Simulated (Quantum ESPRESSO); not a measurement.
# Magnetic state of CoPS3 from several starts

A self-consistent run ends on one state, which hangs on the start. Several orders of CoPS3 are started in Quantum ESPRESSO and their energies compared.

Program: Quantum ESPRESSO 7.5. Level of theory: PBEsol with U = 3.5 eV on Co d (ortho-atomic projectors); plane waves with GBRV 1.5 PBEsol potentials, no spin-orbit coupling. Results are calculated unless marked as measured.

**Measured values to reproduce.**

For CoPS3, monoclinic layered van der Waals (bulk crystal), “Spin wave spectra of single crystal CoPS3” (2022, arxiv:2212.06479) quotes earlier work: moment (ordered moment per Co) 3.4 μB [Literature value quoted in the introduction; includes an orbital contribution beyond the …].

**1. The starting structure**

It takes space group C2/m (No. 12, monoclinic). Conventional cell: a = 5.770 Å, b = 9.993 Å, c = 6.860 Å, α = 90.00°, β = 106.34°, γ = 90.00°. Nearest to Co lie 6 S at 2.35 to 2.36 Å. P has 3 S at 2.07 to 2.08 Å and 1 P at 2.16 Å nearest. S has 1 P at 2.07 Å and 2 Co at 2.35 Å nearest. Nearest to S lie 1 P at 2.08 Å and 2 Co at 2.36 Å. Farther neighbours and most contacts between anions are not listed.

The cell comes from Materials Project 2023-11-01, a database of computed structures, and need not be the stable phase.

**2. Start 1: ferro ++**

The signs are those of the starting moments on the seeded atoms, the atoms that are given a moment.

Contents of pw.in:

```
&CONTROL
  calculation = 'scf'
  prefix = 'pwscf'
  outdir = './tmp'
  pseudo_dir = './pseudo'
  disk_io = 'nowf'
/
&SYSTEM
  ibrav = 0
  celldm(1) = 8
  nat = 10
  ntyp = 3
  ecutwfc = 40
  ecutrho = 280
  nbnd = 56
  occupations = 'smearing'
  smearing = 'fd'
  degauss = 0.00367493
  nspin = 2
  starting_magnetization(1) = 0.1765
  starting_magnetization(2) = 0
  starting_magnetization(3) = 0
/
&ELECTRONS
  conv_thr = 2d-08
  electron_maxstep = 150
  mixing_beta = 0.3
/
ATOMIC_SPECIES
Co     58.9332 co_pbesol_v1.2.uspp.F.UPF
P      30.9738 p_pbesol_v1.5.uspp.F.UPF
S      32.0600 s_pbesol_v1.4.uspp.F.UPF
CELL_PARAMETERS alat
   0.6815325614355   -1.1802364824711    0.0000000000000
   0.6815325614355    1.1802364824711    0.0000000000000
  -0.4557709969944    0.0000000000000    1.5549306698146
ATOMIC_POSITIONS crystal
Co      0.3332840000    0.6667160000    0.5000000000
Co      0.6667160000    0.3332840000    0.5000000000
P       0.0556550000    0.0556550000    0.6643210000
P       0.9443450000    0.9443450000    0.3356790000
S       0.0727000000    0.4273870000    0.7173930000
S       0.5726130000    0.9273000000    0.2826070000
S       0.2811000000    0.2811000000    0.2818470000
S       0.7189000000    0.7189000000    0.7181530000
S       0.4273870000    0.0727000000    0.7173930000
S       0.9273000000    0.5726130000    0.2826070000
K_POINTS automatic
4 4 4 0 0 0
HUBBARD {ortho-atomic}
U Co-3d 3.5000
```

Started as:

```bash
OMP_NUM_THREADS=1 mpirun -n 4 pw.x -nk 4 -in pw.in > pw.out
```

The program printed:

```text
Program PWSCF v.7.5 starts

     Message from routine setup:
     using ibrav=0 with symmetry is DISCOURAGED, use correct ibrav instead

     K-points division:     npool     =       4
     Subspace diagonalization in iterative solution of the eigenvalue problem:

     G-vector sticks info
     --------------------
     sticks:   dense  smooth     PW     G-vecs:    dense   smooth      PW
     Sum        2287    1303    409               101267    43675    7557

     Using Slab Decomposition

     bravais-lattice index     =            0
     lattice parameter (alat)  =       8.0000  a.u.
     unit-cell volume          =    1280.7567 (a.u.)^3
     number of atoms/cell      =           10
     number of atomic types    =            3
     number of electrons       =        80.00
     number of Kohn-Sham states=           56
     kinetic-energy cutoff     =      40.0000  Ry
     charge density cutoff     =     280.0000  Ry
     scf convergence threshold =      2.0E-08
     mixing beta               =       0.3000
     number of iterations used =            8  plain     mixing
     Exchange-correlation= SLA  PW   PSX  PSC
                           (   1   4  10   8   0   0   0)
     Hubbard projectors: ortho-atomic
     Hubbard parameters of DFT+U (Dudarev formulation) in eV:
     U(Co-3d) =  3.5000

     Internal variables: lda_plus_u =T, lda_plus_u_kind = 0

     Internal variables: orbital_resolved =F, hub_pot_fix =F, apply_U = F

     celldm(1)=   8.000000  celldm(2)=   0.000000  celldm(3)=   0.000000
     celldm(4)=   0.000000  celldm(5)=   0.000000  celldm(6)=   0.000000

     crystal axes: (cart. coord. in units of alat)
               a(1) = (   0.681533  -1.180236   0.000000 )
               a(2) = (   0.681533   1.180236   0.000000 )
               a(3) = (  -0.455771   0.000000   1.554931 )

     reciprocal axes: (cart. coord. in units 2 pi/alat)
               b(1) = (  0.733641 -0.423644  0.215040 )
               b(2) = (  0.733641  0.423644  0.215040 )
               b(3) = ( -0.000000  0.000000  0.643115 )

     PseudoPot. # 1 for Co read from file:
     co_pbesol_v1.2.uspp.F.UPF
     Pseudo is Ultrasoft + core correction, Zval = 17.0
     Generated by new atomic code, or converted to UPF format
     Using radial grid of  863 points,  6 beta functions with:
                l(1) =   0
                l(2) =   0
                l(3) =   1
                l(4) =   1
                l(5) =   2
                l(6) =   2
     Q(r) pseudized with  8 coefficients,  rinner =    1.200   1.200   1.200
                                                       1.200   1.200

     PseudoPot. # 2 for P  read from file:
     p_pbesol_v1.5.uspp.F.UPF
     Pseudo is Ultrasoft + core correction, Zval =  5.0
     Generated by new atomic code, or converted to UPF format
     Using radial grid of  903 points,  6 beta functions with:
                l(1) =   0
                l(2) =   0
                l(3) =   1
                l(4) =   1
                l(5) =   2
                l(6) =   2
     Q(r) pseudized with  8 coefficients,  rinner =    1.300   1.300   1.300
                                                       1.300   1.300

     PseudoPot. # 3 for S  read from file:
     s_pbesol_v1.4.uspp.F.UPF
     Pseudo is Ultrasoft + core correction, Zval =  6.0
     Generated by new atomic code, or converted to UPF format
     Using radial grid of  907 points,  6 beta functions with:
                l(1) =   0
                l(2) =   0
                l(3) =   1
                l(4) =   1
                l(5) =   2
                l(6) =   2
     Q(r) pseudized with  8 coefficients,  rinner =    1.300   1.300   1.300
                                                       1.300   1.300

     atomic species   valence    mass     pseudopotential
     Co               17.00    58.93320     Co( 1.00)
     P                 5.00    30.97380     P ( 1.00)
     S                 6.00    32.06000     S ( 1.00)

     Starting magnetic structure
     atomic species   magnetization
     Co              0.176
     P               0.000
     S               0.000

      4 Sym. Ops., with inversion, found

   Cartesian axes

     site n.     atom                  positions (alat units)
         1        Co     tau(   1) = (   0.4536471   0.3935286   0.7774653  )
         2        Co     tau(   2) = (   0.4536471  -0.3935286   0.7774653  )
         3        P      tau(   3) = (  -0.2269169   0.0000000   1.0329731  )
         4        P      tau(   4) = (   1.1342110   0.0000000   0.5219576  )
         5        S      tau(   5) = (   0.0138587   0.4186145   1.1154964  )
         6        S      tau(   6) = (   0.8934355   0.4186145   0.4394343  )
         7        S      tau(   7) = (   0.2546999   0.0000000   0.4382525  )
         8        S      tau(   8) = (   0.6525942   0.0000000   1.1166781  )
         9        S      tau(   9) = (   0.0138587  -0.4186145   1.1154964  )
        10        S      tau(  10) = (   0.8934355  -0.4186145   0.4394343  )

     number of k points=    24  Fermi-Dirac smearing, width (Ry)=  0.0037
                       cart. coord. in units 2pi/alat
        k(    1) = (   0.0000000   0.0000000   0.0000000), wk =   0.0156250
        k(    2) = (   0.0000000   0.0000000   0.1607789), wk =   0.0312500
        k(    3) = (   0.0000000   0.0000000  -0.3215577), wk =   0.0156250
        k(    4) = (   0.1834102   0.1059110   0.0537600), wk =   0.0625000
        k(    5) = (   0.1834102   0.1059110   0.2145388), wk =   0.0625000
        [... 19 further k-points ...]

     Dense  grid:   101267 G-vectors     FFT dimensions: (  60,  60,  72)

     Smooth grid:    43675 G-vectors     FFT dimensions: (  45,  45,  54)

     Check: negative core charge=   -0.000011
     Generating pointlists ...
     new r_m :   0.2290 (alat units)  1.8320 (a.u.) for type    1
     new r_m :   0.2021 (alat units)  1.6167 (a.u.) for type    2
     new r_m :   0.2021 (alat units)  1.6167 (a.u.) for type    3

     Initial potential from superposition of free atoms

     starting charge      77.9995, renormalised to      80.0000

     STARTING HUBBARD OCCUPATIONS:

     =================== HUBBARD OCCUPATIONS ===================
     ------------------------ ATOM    1 ------------------------
     Tr[ns(  1)] (up, down, total) =   5.00000  2.00000  7.00000
     Atomic magnetic moment for atom   1 =   3.00000
     [... lines left out ...]
     ------------------------ ATOM    2 ------------------------
     Tr[ns(  2)] (up, down, total) =   5.00000  2.00000  7.00000
     Atomic magnetic moment for atom   2 =   3.00000
     [... lines left out ...]
     Number of occupied Hubbard levels =   14.0000

     Atomic wfc used for Hubbard projectors are orthogonalized

     Starting wfcs are   58 randomized atomic wfcs

     Self-consistent Calculation

     iteration #  1     ecut=    40.00 Ry     beta= 0.30
     Davidson diagonalization with overlap
     ethr =  1.00E-02,  avg # of iterations =  6.0

     =================== HUBBARD OCCUPATIONS ===================
     ------------------------ ATOM    1 ------------------------
     Tr[ns(  1)] (up, down, total) =   4.76690  1.20981  5.97671
     Atomic magnetic moment for atom   1 =   3.55710
     [... lines left out ...]
     ------------------------ ATOM    2 ------------------------
     Tr[ns(  2)] (up, down, total) =   4.76690  1.20981  5.97671
     Atomic magnetic moment for atom   2 =   3.55710
     [... lines left out ...]
     Number of occupied Hubbard levels =   11.9534

     total energy              =    -769.34853405 Ry
     estimated scf accuracy    <       5.96437828 Ry

     total magnetization       =     7.26 Bohr mag/cell
     absolute magnetization    =     7.71 Bohr mag/cell

     iteration #  2     ecut=    40.00 Ry     beta= 0.30
     Davidson diagonalization with overlap
     ethr =  7.46E-03,  avg # of iterations =  2.1

     total energy              =    -770.27468527 Ry
     estimated scf accuracy    <      15.87522208 Ry

     total magnetization       =     1.33 Bohr mag/cell
     absolute magnetization    =     1.60 Bohr mag/cell

     iteration #  3     ecut=    40.00 Ry     beta= 0.30
     Davidson diagonalization with overlap
     ethr =  7.46E-03,  avg # of iterations =  1.5

     total energy              =    -771.35472141 Ry
     estimated scf accuracy    <       0.26047659 Ry

     total magnetization       =     5.99 Bohr mag/cell
     absolute magnetization    =     6.10 Bohr mag/cell

     [... further iterations left out ...]

     iteration # 15     ecut=    40.00 Ry     beta= 0.30
     Davidson diagonalization with overlap
     ethr =  1.43E-10,  avg # of iterations =  2.0

     total energy              =    -771.48449904 Ry
     estimated scf accuracy    <       0.00000004 Ry

     total magnetization       =     6.00 Bohr mag/cell
     absolute magnetization    =     6.10 Bohr mag/cell

     iteration # 16     ecut=    40.00 Ry     beta= 0.30
     Davidson diagonalization with overlap
     ethr =  4.45E-11,  avg # of iterations =  2.7

     total energy              =    -771.48449908 Ry
     estimated scf accuracy    <       0.00000003 Ry

     total magnetization       =     6.00 Bohr mag/cell
     absolute magnetization    =     6.10 Bohr mag/cell

     iteration # 17     ecut=    40.00 Ry     beta= 0.30
     Davidson diagonalization with overlap
     ethr =  3.69E-11,  avg # of iterations =  1.5

     total energy              =    -771.48449907 Ry
     estimated scf accuracy    <       0.00000002 Ry

     total magnetization       =     6.00 Bohr mag/cell
     absolute magnetization    =     6.10 Bohr mag/cell

     iteration # 18     ecut=    40.00 Ry     beta= 0.30
     Davidson diagonalization with overlap
     ethr =  3.09E-11,  avg # of iterations =  2.4

     Magnetic moment per site  (integrated on atomic sphere of radius R)
     atom   1 (R=0.229)  charge= 15.1629  magn=  2.3567
     atom   2 (R=0.229)  charge= 15.1629  magn=  2.3567
     atom   3 (R=0.202)  charge=  2.1259  magn=  0.0268
     atom   4 (R=0.202)  charge=  2.1259  magn=  0.0268
     atom   5 (R=0.202)  charge=  3.1351  magn=  0.0901
     atom   6 (R=0.202)  charge=  3.1351  magn=  0.0901
     atom   7 (R=0.202)  charge=  3.1337  magn=  0.0899
     atom   8 (R=0.202)  charge=  3.1337  magn=  0.0899
     atom   9 (R=0.202)  charge=  3.1351  magn=  0.0901
     atom  10 (R=0.202)  charge=  3.1351  magn=  0.0901

     End of self-consistent calculation

     =================== HUBBARD OCCUPATIONS ===================
     ------------------------ ATOM    1 ------------------------
     Tr[ns(  1)] (up, down, total) =   4.92229  2.55088  7.47317
     Atomic magnetic moment for atom   1 =   2.37140
     [... lines left out ...]
     ------------------------ ATOM    2 ------------------------
     Tr[ns(  2)] (up, down, total) =   4.92229  2.55088  7.47317
     Atomic magnetic moment for atom   2 =   2.37140
     [... lines left out ...]
     Number of occupied Hubbard levels =   14.9463

     [... lines left out ...]
     the Fermi energy is     7.4864 ev

!    total energy              =    -771.48449920 Ry
     estimated scf accuracy    <       0.00000002 Ry
     smearing contrib. (-TS)   =      -0.00000175 Ry
     internal energy E=F+TS    =    -771.48449745 Ry

     The total energy is F=E-TS. E is the sum of the following terms:
     one-electron contribution =    -714.09694418 Ry
     hartree contribution      =     387.82557485 Ry
     xc contribution           =    -127.06562108 Ry
     ewald contribution        =    -318.31231503 Ry
     Hubbard energy            =       0.16480800 Ry

     total magnetization       =     6.00 Bohr mag/cell
     absolute magnetization    =     6.10 Bohr mag/cell

     convergence has been achieved in  18 iterations

=------------------------------------------------------------------------------=
   JOB DONE.
=------------------------------------------------------------------------------=
```

Wall time 3.2 min (4 MPI ranks of Arm Neoverse V1, shared host); peak memory 1.1 GiB; 13 min of CPU time.

Spin moment in the atom's sphere by atom:

| atom | spin moment in the atom's sphere (μB) |
| --- | --- |
| Co1 | 2.36 |
| Co2 | 2.36 |
| P3 | 0.03 |
| P4 | 0.03 |
| S5 | 0.09 |
| S6 | 0.09 |
| S7 | 0.09 |
| S8 | 0.09 |
| S9 | 0.09 |
| S10 | 0.09 |

Numbers from this step:

- smearing term TS: 2.38e-5 eV
- magnetization: 6 μB
- absolute magnetization: 6.103 μB
- final state: ferromagnetic

[end of part 1 of 3]

[Logs and program files are shortened in this print: banners, set-up blocks, solver, clock and traceback lines can be left out without a mark of their own.]

[Logs are printed without paths, hosts, clocks, repeated set-up lines and the standing remarks that a program may print on its own settings, such as how far it seeks lower states.]

[Hosts, paths, dates, database ids (printed as entryN), source tags and the programs' standing remarks are cut or masked in the printed files.]

[Where a cell is said to come from a database of computed structures, the database is the Materials Project.]
